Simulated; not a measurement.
## Collinear magnetic orders of NiI2

Does NiI2 prefer parallel or opposed moments?

Program: an electronic-structure code. Level of theory: PBEsol with U = 6 eV on Ni d; plane-wave spin-polarised DFT, collinear, default PAW files, self-consistent single point. Results are calculated unless marked as measured.

Report form: the programs' logs are mostly left out.

The database entry behind the starting cell differs from later determinations by our own check (an axis about 0.9 % short against later determinations), so it need not match the best structure at ambient conditions.

### Step 1. The structure

It takes space group R-3m (No. 166, trigonal). Conventional cell: a = 3.892 Å, b = 3.892 Å, c = 19.634 Å, α = 90.00°, β = 90.00°, γ = 120.00°. Nearest to Ni lie 6 I at 2.78 Å. Nearest to I lie 3 Ni at 2.78 Å. Farther neighbours and most contacts between anions are not listed.

### Step 2. Run 1 (ferro +)

A self-consistent run from these starting moments shows which magnetic state they lead to.

All moments start parallel, the simplest order.

The input, input.yaml:

```yaml
crystal:
  lattice:
    - [1.946, 1.1235236238, 6.5446666667]
    - [-1.946, 1.1235236238, 6.5446666667]
    - [0.0, -2.2470472477, 6.5446666667]
  atoms:
    - { symbol: Ni, position: [0.0, 0.0, 0.0], spin: 2.0 }
    - { symbol: I, position: [0.25, 0.25, 0.25] }
    - { symbol: I, position: [0.75, 0.75, 0.75] }
magnetization:
  spin_polarized: true
kpoints:
  mp_grid: { grid: [10, 10, 10] }
hamiltonian:
  xc: pbesol
  hubbard: { sites: [{ species: Ni, l: d, u_eff: 6.0 }] }
scf:
  occupations: { method: fermi_dirac, width: 0.1 }
checkpoint:
  write: ground.run
  compress: false
  write_wavefunctions: false
  write_every: 100000
output:
  write_density: true
  write_potential: true
  elf: true
  volumetric_format: npy
```

Launch:

```
$ dft run input.yaml --threads 4 --pin off --max-ram 8192MiB --backend cpu --events-out ev --progress --plain --runs-dir out
```

Run time: 63 s. Hardware: 4 threads of Arm Neoverse V1, shared host; peak memory 2.4 GiB; 4.1 min of CPU time.

Site moment by atom:

| atom | site moment (μB) |
| --- | --- |
| Ni1 | 1.51 |
| I2 | 0.16 |
| I3 | 0.16 |

The run ends ferromagnetic, with moments up to 1.51 μB.

Spin density in the ac plane of the conventional cell at fractional y = 0.000, with atoms of Ni and I within 0.2 Å of it.

Ten even steps from '0' (0.0 e/Å³) to '9' (2.4 e/Å³), each cell a mean:
```
52000000000014
00000000000000
00000000000000
00000000000000
00000000000000
00000000000000
00000000000000
00000000000000
00000000000000
00000000000000
00000000000000
00000000000000
00000000000000
00000000000000
00000000000000
00000000000000
00000000000000
00000000000000
00000000000000
00000000000000
00000000000000
00000000000000
00000000000000
94000000000017
```
Columns run along a (3.9 Å), rows up along c (19.6 Å), edges of the conventional cell, whose origin can differ from the input's. Atoms in or near the plane, at fractional coordinates: Ni at (0.00, 0.00), I at (0.00, 0.25), I at (0.00, 0.75).

Valence density in the ac plane of the conventional cell at fractional y = 0.000, with atoms of Ni and I within 0.2 Å of it. It is the smooth field of the valence electrons, not physical close to the nuclei.

Values in e/Å³, 24 rows by 14 columns, each cell a mean:
```
15  7  2  0  0  0  0  0  0  0  0  1  3 11
 0  0  0  0  0  0  0  0  0  0  0  0  0  0
 0  0  0  0  0  0  0  0  0  0  0  0  0  0
 0  0  0  0  0  0  0  0  0  0  0  0  0  0
 1  0  0  0  0  0  0  0  0  0  0  0  0  1
12  8  3  1  0  0  0  0  0  0  0  1  4 10
 8  5  2  1  0  0  0  0  0  0  0  1  3  7
 0  0  0  0  0  0  0  0  0  0  0  0  0  0
 0  0  0  0  0  0  0  0  0  0  0  0  0  0
 0  0  0  0  0  0  0  0  0  0  0  0  0  0
 0  0  0  0  0  0  0  0  0  0  0  0  0  0
 0  0  0  0  0  0  0  0  0  0  0  0  0  0
 0  0  0  0  0  0  0  0  0  0  0  0  0  0
 0  0  0  0  0  0  0  0  0  0  0  0  0  0
 0  0  0  0  0  0  0  0  0  0  0  0  0  0
 0  0  0  0  0  0  0  0  0  0  0  0  0  0
 1  0  0  0  0  0  0  0  0  0  0  0  0  1
12  8  3  1  0  0  0  0  0  0  1  1  4 10
 8  5  2  1  0  0  0  0  0  0  0  1  3  7
 0  0  0  0  0  0  0  0  0  0  0  0  0  0
 0  0  0  0  0  0  0  0  0  0  0  0  0  0
 0  0  0  0  0  0  0  0  0  0  0  0  0  0
 0  0  0  0  0  0  0  0  0  0  0  0  0  0
26 12  3  0  0  0  0  0  0  0  0  1  5 18
```
Columns run along a (3.9 Å), rows up along c (19.6 Å), edges of the conventional cell, whose origin can differ from the input's. Atoms in or near the plane, at fractional coordinates: Ni at (0.00, 0.00), I at (0.00, 0.25), I at (0.00, 0.75).

ELF in the ac plane of the conventional cell at fractional y = 0.000, with atoms of Ni and I within 0.2 Å of it. It is the smooth field of the valence electrons, not physical close to the nuclei.

Values, 24 rows by 14 columns, each cell a mean:
```
0.41 0.31 0.21 0.17 0.24 0.31 0.35 0.36 0.34 0.28 0.19 0.17 0.24 0.37
0.14 0.14 0.21 0.38 0.56 0.65 0.66 0.66 0.67 0.64 0.50 0.29 0.16 0.13
0.04 0.07 0.15 0.35 0.56 0.66 0.70 0.71 0.70 0.64 0.48 0.25 0.10 0.05
0.17 0.15 0.12 0.11 0.16 0.26 0.34 0.37 0.31 0.22 0.13 0.11 0.13 0.16
0.69 0.69 0.66 0.57 0.40 0.19 0.06 0.04 0.10 0.27 0.48 0.62 0.67 0.69
0.37 0.40 0.55 0.66 0.68 0.49 0.18 0.10 0.30 0.60 0.69 0.63 0.49 0.36
0.39 0.43 0.56 0.65 0.63 0.43 0.20 0.14 0.28 0.54 0.66 0.62 0.51 0.40
0.50 0.49 0.46 0.38 0.26 0.18 0.15 0.14 0.15 0.20 0.32 0.42 0.48 0.50
0.07 0.07 0.10 0.16 0.24 0.30 0.33 0.33 0.32 0.28 0.21 0.13 0.08 0.07
0.03 0.06 0.16 0.37 0.57 0.67 0.70 0.70 0.69 0.63 0.49 0.27 0.11 0.04
0.02 0.05 0.15 0.36 0.57 0.67 0.69 0.70 0.68 0.63 0.49 0.27 0.11 0.04
0.01 0.02 0.04 0.09 0.17 0.23 0.27 0.28 0.26 0.21 0.14 0.07 0.03 0.01
0.01 0.02 0.06 0.15 0.26 0.34 0.39 0.40 0.37 0.31 0.21 0.10 0.04 0.02
0.03 0.06 0.18 0.39 0.59 0.68 0.70 0.70 0.70 0.67 0.53 0.28 0.11 0.04
0.03 0.05 0.15 0.33 0.52 0.62 0.67 0.67 0.66 0.60 0.45 0.24 0.09 0.04
0.13 0.12 0.12 0.15 0.19 0.22 0.24 0.24 0.23 0.21 0.17 0.13 0.12 0.12
0.55 0.56 0.55 0.49 0.34 0.21 0.15 0.14 0.17 0.26 0.41 0.52 0.55 0.55
0.35 0.37 0.52 0.64 0.66 0.48 0.21 0.14 0.31 0.57 0.67 0.60 0.46 0.34
0.42 0.48 0.60 0.68 0.67 0.46 0.16 0.08 0.27 0.57 0.70 0.66 0.55 0.44
0.65 0.63 0.57 0.45 0.28 0.13 0.06 0.05 0.08 0.18 0.36 0.51 0.60 0.64
0.09 0.08 0.08 0.12 0.24 0.37 0.47 0.49 0.43 0.32 0.19 0.10 0.07 0.08
0.05 0.08 0.17 0.39 0.60 0.69 0.70 0.70 0.69 0.66 0.52 0.29 0.13 0.06
0.17 0.16 0.18 0.33 0.52 0.62 0.64 0.64 0.63 0.58 0.44 0.26 0.17 0.16
0.51 0.38 0.24 0.16 0.18 0.23 0.26 0.26 0.25 0.22 0.17 0.19 0.29 0.44
```
Columns run along a (3.9 Å), rows up along c (19.6 Å), edges of the conventional cell, whose origin can differ from the input's. Atoms in or near the plane, at fractional coordinates: Ni at (0.00, 0.00), I at (0.00, 0.25), I at (0.00, 0.75).

### Step 3. Order 2, typed as antiferro q=(0,0,1/2) +−

Wavevectors q are in fractions of the reciprocal vectors of the first cell as typed.

Now an order with opposed moments, at the same cutoff and smearing.

To compare like with like, the orbital state of the lowest run so far is carried over.

The cell is doubled to 6 atoms to hold this order.

The input, input.yaml:

```yaml
crystal:
  lattice:
    - [1.946, 1.1235236238, 6.5446666667]
    - [-1.946, 1.1235236238, 6.5446666667]
    - [0.0, -4.4940944954, 13.0893333334]
  atoms:
    - { symbol: Ni, position: [0.0, 0.0, 0.0], spin: 2.0 }
    - { symbol: Ni, position: [0.0, 0.0, 0.5], spin: -2.0 }
    - { symbol: I, position: [0.25, 0.25, 0.125] }
    - { symbol: I, position: [0.25, 0.25, 0.625] }
    - { symbol: I, position: [0.75, 0.75, 0.375] }
    - { symbol: I, position: [0.75, 0.75, 0.875] }
magnetization:
  spin_polarized: true
kpoints:
  mp_grid: { grid: [10, 10, 5] }
hamiltonian:
  xc: pbesol
  hubbard:
    occupation_matrices:
      a0_more:
        matrix:
          - [0.9969, 0.0, 0.0, 0.0, 0.0]
          - [0.0, 0.9976, 0.0, 0.0, -0.0003]
          - [0.0, 0.0, 0.9976, -0.0003, 0.0]
          - [0.0, 0.0, -0.0003, 0.9969, 0.0]
          - [0.0, -0.0003, 0.0, 0.0, 0.9969]
      a0_less:
        matrix:
          - [0.9939, 0.0, 0.0, 0.0, 0.0]
          - [0.0, 0.4932, 0.0, 0.0, 0.3375]
          - [0.0, 0.0, 0.4932, 0.3375, 0.0]
          - [0.0, 0.0, 0.3375, 0.7662, 0.0]
          - [0.0, 0.3375, 0.0, 0.0, 0.7662]
    sites:
      - { site: 0, l: d, u_eff: 6.0, starting_ns: [{ spin: up, occupation_matrix: a0_more }, { spin: down, occupation_matrix: a0_less }] }
      - { site: 1, l: d, u_eff: 6.0, starting_ns: [{ spin: up, occupation_matrix: a0_less }, { spin: down, occupation_matrix: a0_more }] }
scf:
  occupations: { method: fermi_dirac, width: 0.1 }
  lower_state_search: "off"
checkpoint:
  write: ground.run
  compress: false
  write_wavefunctions: false
  write_every: 100000
```

Run time: 40 s. Hardware: 4 threads; peak memory 2.4 GiB.

Site moment by atom:

| atom | site moment (μB) |
| --- | --- |
| Ni1 | 1.50 |
| Ni2 | -1.50 |
| I3 | 0.05 |
| I4 | -0.05 |
| I5 | -0.05 |
| I6 | 0.05 |

The run ends antiferromagnetic, with moments up to 1.50 μB, 0.593 meV an atom below the first run in free energy.

### Step 4. Order 3, typed as ferro +

The density is converged from the given moments; the state reached depends on that start.

The same order again, its shells started from the orbital state of the lowest run.

The input, input.yaml:

```yaml
crystal:
  lattice:
    - [1.946, 1.1235236238, 6.5446666667]
    - [-1.946, 1.1235236238, 6.5446666667]
    - [0.0, -2.2470472477, 6.5446666667]
  atoms:
    - { symbol: Ni, position: [0.0, 0.0, 0.0], spin: 2.0 }
    - { symbol: I, position: [0.25, 0.25, 0.25] }
    - { symbol: I, position: [0.75, 0.75, 0.75] }
magnetization:
  spin_polarized: true
kpoints:
  mp_grid: { grid: [10, 10, 10] }
hamiltonian:
  xc: pbesol
  hubbard:
    occupation_matrices:
      a0_more:
        matrix:
          - [0.9967, 0.0, 0.0, -0.0001, 0.0]
          - [0.0, 0.9974, 0.0, 0.0, -0.0003]
          - [0.0, 0.0, 0.9975, -0.0003, 0.0]
          - [-0.0001, 0.0, -0.0003, 0.9967, 0.0]
          - [0.0, -0.0003, 0.0, 0.0, 0.9965]
      a0_less:
        matrix:
          - [0.9941, 0.0, 0.0016, -0.0009, 0.0]
          - [0.0, 0.5029, 0.0, 0.0, 0.3347]
          - [0.0016, 0.0, 0.4914, 0.3408, 0.0]
          - [-0.0009, 0.0, 0.3408, 0.7628, 0.0]
          - [0.0, 0.3347, 0.0, 0.0, 0.766]
    sites:
      - { site: 0, l: d, u_eff: 6.0, starting_ns: [{ spin: up, occupation_matrix: a0_more }, { spin: down, occupation_matrix: a0_less }] }
scf:
  occupations: { method: fermi_dirac, width: 0.1 }
  lower_state_search: "off"
checkpoint:
  write: ground.run
  compress: false
  write_wavefunctions: false
  write_every: 100000
```

Run time: 33 s. Hardware: 4 threads; peak memory 1.4 GiB; 2.1 min of CPU time.

Site moment by atom:

| atom | site moment (μB) |
| --- | --- |
| Ni1 | 1.51 |
| I2 | 0.16 |
| I3 | 0.16 |

The run ends ferromagnetic, with moments up to 1.51 μB.

It ends on the same state as the earlier run of this order.

### Step 5. Ranking

Lowest of the starts tried; no proof of the ground state. Ranking, by row:

| typed order | final state | order kept | energy over the lowest (meV an atom) | energy (meV a magnetic atom) | largest moment (μB) | net moment (μB a cell) | atoms |
| --- | --- | --- | --- | --- | --- | --- | --- |
| antiferro q=(0,0,1/2) +- | antiferromagnetic | yes | 0 | 0 | 1.5 | 0 | 6 |
| ferro + | ferromagnetic | yes | 0.593 | 1.778 | 1.505 | 1.998 | 3 |

### Step 6. Outcome

- lowest state found: antiferromagnetic (typed antiferro q=(0,0,1/2) +−)
- largest site moment in that state: 1.50 μB
- net moment a cell in that state: 0 μB
- next state: ferromagnetic, 1.78 meV a magnetic atom higher

Of the runs that finished, the antiferromagnetic state from the start «antiferro q=(0,0,1/2) +−» lies lowest, with moments up to 1.50 μB, 1.8 meV a magnetic atom below the next, a ferromagnetic state. The two lowest states lie so close that the mesh, the functional or spin–orbit coupling could swap them. The moments on Ni change by no more than 1 % between the orders, so they keep their size. These are free energies at a smearing of 0.1 eV; extrapolated to zero width the step to the next state is 2.07 meV a magnetic atom.

What this leaves open: Only 2 distinct end states were reached, which is no proof of the ground state: further patterns and wavevectors are not in the ranking. The cell is a database entry; whether it is the phase that this substance takes at low temperature was not checked, so the results belong to this structure alone. The program's own search for lower states was off in the run that this rests on.

[Logs and program files are shortened in this print: banners, set-up blocks, solver, clock and traceback lines can be left out without a mark of their own.]

[Logs are printed without paths, hosts, clocks, repeated set-up lines and the standing remarks that a program may print on its own settings, such as how far it seeks lower states.]

[Hosts, paths, dates, database ids (printed as entryN), source tags and the programs' standing remarks are cut or masked in the printed files.]

[Where a cell is said to come from a database of computed structures, the database is the Materials Project.]
